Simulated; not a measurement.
# Preparing Ca3Al2N4 (C2/c) as a host crystal, part 2 of 4

Before any defect goes in: Ca3Al2N4 (C2/c) at rest, and how it screens a charge.

Plane-wave PAW DFT, PBEsol; relaxation of the host's cell and atoms; PAW set soft_1 (the session's first sound run).

So far: The starting structure; Host cell relaxation.

### Step 3. Dielectric tensors of the host

The response to a uniform electric field gives the electronic dielectric tensor.

This step: plane-wave PAW DFPT, PBEsol; dielectric tensors, Born charges and zone-centre modes of the host; PAW set soft_1.

File eps/input.yaml:

```yaml
crystal:
  lattice:
    - [5.250859721, -4.1034529611, 0.0067689327]
    - [5.250859721, 4.1034529611, 0.0067689327]
    - [-0.195773249, 0.0, 5.4727533108]
  atoms:
    - { symbol: Ca, position: [0.0219101927, 0.7470537973, 0.4539904047] }
    - { symbol: Ca, position: [0.9780898073, 0.2529462027, 0.5460095953] }
    - { symbol: Ca, position: [0.60147412, 0.39852588, 0.25] }
    - { symbol: Ca, position: [0.39852588, 0.60147412, 0.75] }
    - { symbol: Ca, position: [0.7470537973, 0.0219101927, 0.9539904047] }
    - { symbol: Ca, position: [0.2529462027, 0.9780898073, 0.0460095953] }
    - { symbol: Al, position: [0.1767387589, 0.4146936789, 0.0893937099] }
    - { symbol: Al, position: [0.8232612411, 0.5853063211, 0.9106062901] }
    - { symbol: Al, position: [0.5853063211, 0.8232612411, 0.4106062901] }
    - { symbol: Al, position: [0.4146936789, 0.1767387589, 0.5893937099] }
    - { symbol: "N", position: [0.0587519612, 0.6989447186, 0.9805058192] }
    - { symbol: "N", position: [0.4130595765, 0.2628563793, 0.9214921273] }
    - { symbol: "N", position: [0.3010552814, 0.9412480388, 0.5194941808] }
    - { symbol: "N", position: [0.2628563793, 0.4130595765, 0.4214921273] }
    - { symbol: "N", position: [0.6989447186, 0.0587519612, 0.4805058192] }
    - { symbol: "N", position: [0.7371436207, 0.5869404235, 0.5785078727] }
    - { symbol: "N", position: [0.9412480388, 0.3010552814, 0.0194941808] }
    - { symbol: "N", position: [0.5869404235, 0.7371436207, 0.0785078727] }
basis:
  ecutwfc: 420
hamiltonian:
  xc: pbesol
  pseudopotentials: { kind: paw, paw: { folder: soft_1 }, xc_functional: pbe }
kpoints:
  mp_grid: { grid: [4, 4, 5] }
scf:
  occupations: { method: fixed }
  max_iter: 100
phonons:
  method: dfpt
  dielectric: true
  rigid_motions: translations
```

On the command line:

```sh
> dft run input.yaml --threads 4 --pin off --max-ram 7536MiB --backend cpu --events-out ev --progress --plain --runs-dir out
```

Numbers of over 12 decimals in the logs are rounded to 6 here.

The program printed:

```text
[...]
Crystal: 18 atoms, lattice volume = 235.850 Å³
Basis set: ecut = 420 eV, 4619 PW (Γ), exchange–correlation on 90×90×80 points (8 copies of the dense FFT grid, shifted against one another)
Bands: 74, of which v1, the nominal top of the filled ones, is band 56 counted from 1 (55 counted from 0)
Symmetry: 4 space group operations
k-points: 42 of 80 (irreducible under 1 space group operation, time reversal used)
[...]
SCF iter   1: F=—  HF=-15914.803907 eV  |F-HF|=—  |Δ(HF+E_count)|=         —  Δρ=5.80e-2  dr2=1.26e1  ethr=3.10e-3  ⟨swp⟩=5.2  Hψ=10540  notcnv=0  defer=615
[...]
SCF iter  12: F=-15910.373072 eV  HF=-15910.373072 eV  |F-HF|=2.00e-11  |Δ(HF+E_count)|=  1.82e-11  Δρ=9.63e-8  dr2=2.21e-11  ethr=1.00e-12  ⟨swp⟩=17.5  Hψ=22680  notcnv=0
SCF 1 converged in 12 iterations: F = -15910.373072 eV  dr2 = 2.21e-11
[...]
NSCF: frozen V_eff on 7 k-points
DFPT response loops at Γ: preconditioner auto → Resta (q_TF=auto, 2.410 Å⁻¹)  ε∞=4.9 (no band partly filled); β = 1.00, the filter's whole step (`scf.mixing.beta` (0.50) is not read by the response loops at its default; [...]
── the response to a field inside a basis, on 4×4×6 k-points: an SCF that follows is theirs, and a resumed run solves both again ──
Bands: 57, of which v1, the nominal top of the filled ones, is band 56 counted from 1 (55 counted from 0)
k-points: 30 of 96
[...]
Eigensolver: Dense (30 Hₖ)
SCF iter   1: F=—  HF=-15910.078935 eV  |F-HF|=—  |Δ(HF+E_count)|=         —  Δρ=4.36e-4  dr2=1.44e-4  ethr=1.00e-1
[...]
SCF iter   5: F=-15910.079029 eV  HF=-15910.079029 eV  |F-HF|=1.72e-8  |Δ(HF+E_count)|=   1.05e-8  Δρ=4.45e-6  dr2=5.80e-8  ethr=5.04e-10
SCF 1 converged in 5 iterations: F = -15910.079029 eV  dr2 = 5.80e-8
[...]
SCF converged after 12 iterations
Free energy (F): -15910.373072 eV
[...]
Internal energy: -15910.373072 eV  (E = F + TS)
E sigma→0 (E₀):  -15910.373072 eV
Fermi energy:    8.506897 eV
[...]
--- Band table (eV; the first three rows and the last of 42) ---
[...]
[... further k-points left out ...]
--- Phonons (Γ-DFPT): 15 representative perturbations + reference, on 42 of 80 k-points (Σ response iterations 60) ---
  k mesh reduced under 1 symmetry operation, with k and −k counted as one. Each operation leaves every solved perturbation unchanged. A smaller set is not considered because the run solves the response to a homogeneous field
  ASR residual: 1.056e-4 → 0.000e0 eV/Å²; symmetrization residual: 6.962e-6 eV/Å²
  ASR residual per site (eV/Å²): 4.70e-5 4.70e-5 1.81e-5 1.81e-5 4.70e-5 4.70e-5 3.65e-5 3.65e-5 3.65e-5 3.65e-5 4.53e-5 1.06e-4 4.53e-5 1.06e-4 4.53e-5 1.06e-4 4.53e-5 1.06e-4
  Γ frequencies (cm⁻¹): 0.00 0.00 0.00 122.07 131.59 139.33 141.13 153.26 158.86 180.04 180.07 198.88 211.78 231.31 236.88 237.91 249.73 250.93 256.75 264.68 267.36 268.82 276.33 306.82 313.21 317.11 327.01 340.19 341.91 371.31 373.84 388.16 407.88 433.58 [...]
  ε∞ (high-frequency dielectric tensor):
        5.628897     0.000000     0.042527
        0.000000     5.679155     0.000000
        0.042527     0.000000     5.478512
  ε⁰ (static dielectric tensor: ions relaxed, cell fixed):
       16.380815    -0.000000    -0.457716
       -0.000000    16.127108     0.000000
       -0.457716     0.000000    22.651328
  ε⁰ − ε∞ (ionic part):
       10.751917    -0.000000    -0.500243
       -0.000000    10.447953     0.000000
       -0.500243     0.000000    17.172816
  softest optical mode at Γ: 122.07 cm⁻¹; the repairs (sum rule, projections) moved no ω² at Γ by more than (3.09 cm⁻¹)²
  Born effective charges Z* (e; rows j = field, columns β = displacement):
    site 0:
         2.41775   -0.19248   -0.01087
        -0.15123    2.54840    0.08754
         0.02957    0.05671    2.24176
    site 1:
         2.41775   -0.19248   -0.01087
        -0.15123    2.54840    0.08754
         0.02957    0.05671    2.24176
    site 2:
         2.68911    0.00000   -0.03801
         0.00000    1.97171    0.00000
         0.07227    0.00000    2.24058
    site 3:
         2.68911    0.00000   -0.03801
         0.00000    1.97171    0.00000
         0.07227    0.00000    2.24058
    site 4:
         2.41775    0.19248   -0.01087
         0.15123    2.54840   -0.08754
         0.02957   -0.05671    2.24176
    site 5:
         2.41775    0.19248   -0.01087
         0.15123    2.54840   -0.08754
         0.02957   -0.05671    2.24176
    site 6:
         2.05177   -0.12466    0.11656
        -0.20797    2.53769   -0.13986
         0.01288   -0.09546    2.27987
    site 7:
         2.05177   -0.12466    0.11656
        -0.20797    2.53769   -0.13986
         0.01288   -0.09546    2.27987
    site 8:
         2.05177    0.12466    0.11656
         0.20797    2.53769    0.13986
         0.01288    0.09546    2.27987
    site 9:
         2.05177    0.12466    0.11656
         0.20797    2.53769    0.13986
         0.01288    0.09546    2.27987
    site 10:
        -3.16320    0.00281    0.06599
[...]
site 11:
[...]
site 12:
[...]
site 13:
[...]
site 14:
[...]
site 15:
[...]
site 16:
[...]
site 17:
[...]
Z* charge neutrality: 5.062e-2 e pre-enforcement
  solved inside a basis spanned on kpoints, on 4×4×6 k-points, its susceptibility summed on 8×8×8: ε∞ is read to err by 3.3e-2, Z* by 2.0e-2 e (field_mesh: kpoints solves on kpoints); Z* is corrected for what the basis lacks
  optical modes at Γ without the LO–TO term, one row a degenerate level:
      ω (cm⁻¹)  modes    IR ((D/Å)²/amu)
[...]
optical modes at Γ + LO–TO along q̂ = [1.0000, 0.0000, 0.0000]:
      ω (cm⁻¹)  modes    IR ((D/Å)²/amu)
[...]
optical modes at Γ + LO–TO along q̂ = [0.0000, 1.0000, 0.0000]:
      ω (cm⁻¹)  modes    IR ((D/Å)²/amu)
[...]
optical modes at Γ + LO–TO along q̂ = [0.0000, 0.0000, 1.0000]:
      ω (cm⁻¹)  modes    IR ((D/Å)²/amu)
[...]
548.17      1            26.7397
        564.06      1            36.6478
        565.70      1             0.0000
        576.85      1             0.0000
        599.19      1            37.1175
        607.32      1             0.0000
        624.99      1             0.0000
        625.77      1             0.7845
        683.05      1             0.0000
        718.77      1            19.4950
        742.65      1             0.0000
        768.10      1           104.4826
```

The job ended after 8.9 min (4 threads of Arm Neoverse V2, shared host; peak memory 3.6 GiB; 35 min of CPU time).

Electronic dielectric tensor:

```
5.63 0.00 0.04
0.00 5.68 0.00
0.04 0.00 5.48
```

Static dielectric tensor:

```
16.38  0.00 -0.46
 0.00 16.13  0.00
-0.46  0.00 22.65
```

The principal values of the electronic dielectric tensor are 5.47, 5.64 and 5.68. The principal values of the static dielectric tensor are 16.13, 16.35 and 22.68.

### Step 4. Primitive cell on a dense mesh

A dense mesh gives the host's converged energy, against which the supercell's sampling is tested.

This step: plane-wave PAW DFT, PBEsol; single point of the host's primitive cell on a dense mesh; PAW set soft_1.

dense/input.yaml, as its differences from eps/input.yaml of step 3:

```diff
@@ -26,2 +26,3 @@
   ecutwfc: 420
+  xc_grid: 2
 hamiltonian:
@@ -30,9 +31,5 @@
 kpoints:
-  mp_grid: { grid: [4, 4, 5] }
+  mp_grid: { grid: [5, 5, 5] }
 scf:
-  occupations: { method: fixed }
-  max_iter: 100
-phonons:
-  method: dfpt
-  dielectric: true
-  rigid_motions: translations
+  occupations: { method: fermi_dirac, width: 0.01 }
+  max_iter: 80
```

The program printed:

```text
[...]
Crystal: 18 atoms, lattice volume = 235.850 Å³
Basis set: ecut = 420 eV, 4619 PW (Γ), exchange–correlation on 90×90×80 points (8 copies of the dense FFT grid, shifted against one another)
Bands: 74, of which v1, the nominal top of the filled ones, is band 56 counted from 1 (55 counted from 0)
Symmetry: 4 space group operations
[...]
k-points: 39 of 125
[...]
SCF iter   1: F=—  HF=-15914.805153 eV  |F-HF|=—  |Δ(HF+E_count)|=         —  Δρ=5.80e-2  dr2=1.26e1  ethr=3.10e-3  ⟨swp⟩=7.7  Hψ=13181  notcnv=0  defer=134
[...]
SCF iter   9: F=-15910.373239 eV  HF=-15910.373239 eV  |F-HF|=9.57e-9  |Δ(HF+E_count)|=   9.98e-7  Δρ=4.98e-6  dr2=5.49e-8  ethr=2.11e-10  ⟨swp⟩=1.0  Hψ=6011  notcnv=0
SCF 1 converged in 9 iterations: F = -15910.373239 eV  dr2 = 5.49e-8
[...]
SCF converged after 9 iterations
Free energy (F): -15910.373239 eV
[...]
Internal energy: -15910.373239 eV  (E = F + TS)
E sigma→0 (E₀):  -15910.373239 eV
Fermi energy:    9.752544 eV
[...]
```

Elapsed: 8 s, on 4 threads; peak memory 0.97 GiB; 32 s of CPU time.

### Step 5. Self-consistent run

This step: plane-wave PAW DFT, PBEsol; single point of the defect-free supercell, a test of its k-points; PAW set soft_1.

System of this step: Ca3Al2N4 (C2/c). The cell holds 72 atoms: 24 Ca, 16 Al and 32 N. Its edges and angles: a = 9.866 Å, b = 11.675 Å, c = 13.328 Å, α = 45.9°, β = 60.2°, γ = 75.9°.

File pristine.sampling/input.yaml:

```yaml
crystal:
  lattice:
    - [-0.195773249, 8.2069059222, 5.4727533108]
    - [10.3059461929, 0.0, 5.4862911762]
    - [10.5017194419, 8.2069059222, 0.0135378654]
  atoms:
    - { symbol: Ca, position: [0.216040106, 0.2379502987, 0.1465316963] }
    - { symbol: Ca, position: [0.216040106, 0.2379502987, 0.6465316963] }
    - { symbol: Ca, position: [0.716040106, 0.7379502987, 0.1465316963] }
    - { symbol: Ca, position: [0.716040106, 0.7379502987, 0.6465316963] }
    - { symbol: Ca, position: [0.283959894, 0.2620497013, 0.3534683037] }
    - { symbol: Ca, position: [0.283959894, 0.2620497013, 0.8534683037] }
    - { symbol: Ca, position: [0.783959894, 0.7620497013, 0.3534683037] }
    - { symbol: Ca, position: [0.783959894, 0.7620497013, 0.8534683037] }
    - { symbol: Ca, position: [0.32426294, 0.92573706, 0.07426294] }
    - { symbol: Ca, position: [0.32426294, 0.92573706, 0.57426294] }
    - { symbol: Ca, position: [0.82426294, 0.42573706, 0.07426294] }
    - { symbol: Ca, position: [0.82426294, 0.42573706, 0.57426294] }
    - { symbol: Ca, position: [0.17573706, 0.57426294, 0.42573706] }
    - { symbol: Ca, position: [0.17573706, 0.57426294, 0.92573706] }
    - { symbol: Ca, position: [0.67573706, 0.07426294, 0.42573706] }
    - { symbol: Ca, position: [0.67573706, 0.07426294, 0.92573706] }
    - { symbol: Ca, position: [0.1034683037, 0.850522101, 0.033959894] }
    - { symbol: Ca, position: [0.1034683037, 0.850522101, 0.533959894] }
    - { symbol: Ca, position: [0.6034683037, 0.350522101, 0.033959894] }
    - { symbol: Ca, position: [0.6034683037, 0.350522101, 0.533959894] }
    - { symbol: Ca, position: [0.3965316963, 0.649477899, 0.466040106] }
    - { symbol: Ca, position: [0.3965316963, 0.649477899, 0.966040106] }
    - { symbol: Ca, position: [0.8965316963, 0.149477899, 0.466040106] }
    - { symbol: Ca, position: [0.8965316963, 0.149477899, 0.966040106] }
    - { symbol: Al, position: [0.4563274755, 0.6330662344, 0.1626499845] }
    - { symbol: Al, position: [0.4563274755, 0.6330662344, 0.6626499845] }
    - { symbol: Al, position: [0.9563274755, 0.1330662344, 0.1626499845] }
    - { symbol: Al, position: [0.9563274755, 0.1330662344, 0.6626499845] }
    - { symbol: Al, position: [0.0436725245, 0.8669337656, 0.3373500155] }
    - { symbol: Al, position: [0.0436725245, 0.8669337656, 0.8373500155] }
    - { symbol: Al, position: [0.5436725245, 0.3669337656, 0.3373500155] }
    - { symbol: Al, position: [0.5436725245, 0.3669337656, 0.8373500155] }
    - { symbol: Al, position: [0.4126499845, 0.9979563056, 0.2063274755] }
    - { symbol: Al, position: [0.4126499845, 0.9979563056, 0.7063274755] }
    - { symbol: Al, position: [0.9126499845, 0.4979563056, 0.2063274755] }
    - { symbol: Al, position: [0.9126499845, 0.4979563056, 0.7063274755] }
    - { symbol: Al, position: [0.0873500155, 0.5020436944, 0.2936725245] }
    - { symbol: Al, position: [0.0873500155, 0.5020436944, 0.7936725245] }
    - { symbol: Al, position: [0.5873500155, 0.0020436944, 0.2936725245] }
    - { symbol: Al, position: [0.5873500155, 0.0020436944, 0.7936725245] }
    - { symbol: "N", position: [0.460876929, 0.5196288902, 0.3592194497] }
    - { symbol: "N", position: [0.460876929, 0.5196288902, 0.8592194497] }
    - { symbol: "N", position: [0.960876929, 0.0196288902, 0.3592194497] }
    - { symbol: "N", position: [0.960876929, 0.0196288902, 0.8592194497] }
    - { symbol: "N", position: [0.2542162754, 0.6672758519, 0.170682126] }
    - { symbol: "N", position: [0.2542162754, 0.6672758519, 0.670682126] }
    - { symbol: "N", position: [0.7542162754, 0.1672758519, 0.170682126] }
    - { symbol: "N", position: [0.7542162754, 0.1672758519, 0.670682126] }
    - { symbol: "N", position: [0.1092194497, 0.4102747311, 0.210876929] }
    - { symbol: "N", position: [0.1092194497, 0.4102747311, 0.710876929] }
    - { symbol: "N", position: [0.6092194497, 0.9102747311, 0.210876929] }
    - { symbol: "N", position: [0.6092194497, 0.9102747311, 0.710876929] }
    - { symbol: "N", position: [0.079317874, 0.3421742533, 0.4957837246] }
    - { symbol: "N", position: [0.079317874, 0.3421742533, 0.9957837246] }
    - { symbol: "N", position: [0.579317874, 0.8421742533, 0.4957837246] }
    - { symbol: "N", position: [0.579317874, 0.8421742533, 0.9957837246] }
    - { symbol: "N", position: [0.3907805503, 0.0897252689, 0.289123071] }
    - { symbol: "N", position: [0.3907805503, 0.0897252689, 0.789123071] }
    - { symbol: "N", position: [0.8907805503, 0.5897252689, 0.289123071] }
    - { symbol: "N", position: [0.8907805503, 0.5897252689, 0.789123071] }
    - { symbol: "N", position: [0.420682126, 0.1578257467, 0.0042162754] }
    - { symbol: "N", position: [0.420682126, 0.1578257467, 0.5042162754] }
    - { symbol: "N", position: [0.920682126, 0.6578257467, 0.0042162754] }
    - { symbol: "N", position: [0.920682126, 0.6578257467, 0.5042162754] }
    - { symbol: "N", position: [0.039123071, 0.9803711098, 0.1407805503] }
    - { symbol: "N", position: [0.039123071, 0.9803711098, 0.6407805503] }
    - { symbol: "N", position: [0.539123071, 0.4803711098, 0.1407805503] }
    - { symbol: "N", position: [0.539123071, 0.4803711098, 0.6407805503] }
    - { symbol: "N", position: [0.2457837246, 0.8327241481, 0.329317874] }
    - { symbol: "N", position: [0.2457837246, 0.8327241481, 0.829317874] }
    - { symbol: "N", position: [0.7457837246, 0.3327241481, 0.329317874] }
    - { symbol: "N", position: [0.7457837246, 0.3327241481, 0.829317874] }
basis:
  ecutwfc: 420
  xc_grid: 2
hamiltonian:
  xc: pbesol
  pseudopotentials: { kind: paw, paw: { folder: soft_1 }, xc_functional: pbe }
kpoints:
  mp_grid: { grid: [1, 1, 1], shift: [0.25, 0.25, 0.25] }
scf:
  occupations: { method: fermi_dirac, width: 0.01 }
  max_iter: 80
```

The program printed:

```text
[...]
Crystal: 72 atoms, lattice volume = 943.400 Å³
Basis set: ecut = 420 eV, 18479 PW (Γ), exchange–correlation on 144×160×180 points (8 copies of the dense FFT grid, shifted against one another)
Bands: 296, of which v1, the nominal top of the filled ones, is band 224 counted from 1 (223 counted from 0)
Symmetry: 8 space group operations
k-points: 1
[...]
SCF iter   1: F=—  HF=-63658.878872 eV  |F-HF|=—  |Δ(HF+E_count)|=         —  Δρ=5.82e-2  dr2=5.06e1  ethr=3.10e-3  ⟨swp⟩=6.0  Hψ=1181  notcnv=0  defer=49
[...]
SCF iter   9: F=-63641.101223 eV  HF=-63641.101223 eV  |F-HF|=1.65e-8  |Δ(HF+E_count)|=   4.05e-6  Δρ=5.47e-6  dr2=2.74e-7  ethr=2.11e-10  ⟨swp⟩=3.0  Hψ=539  notcnv=0
SCF 1 converged in 9 iterations: F = -63641.101223 eV  dr2 = 2.74e-7
[...]
SCF converged after 9 iterations
Free energy (F): -63641.101223 eV
[...]
Internal energy: -63641.101223 eV  (E = F + TS)
E sigma→0 (E₀):  -63641.101223 eV
Fermi energy:    9.726086 eV
[...]
```

It took 5.5 s on 4 threads; peak memory 1.7 GiB.

This step gave:

* energy over dense mesh: 0.005441 eV/atom

(Part 2 of 4 ends here.)

[Logs are printed without paths, hosts, clocks, repeated set-up lines and the standing remarks that a program may print on its own settings, such as how far it seeks lower states.]

[Hosts, paths, dates, database ids (printed as entryN), source tags and the programs' standing remarks are cut or masked in the printed files.]

[Runs of the host that timed out are not shown.]

[For some hosts the program warned that the k-mesh of the response run may be too coarse for force constants and the static dielectric constant; such warnings are not always shown.]
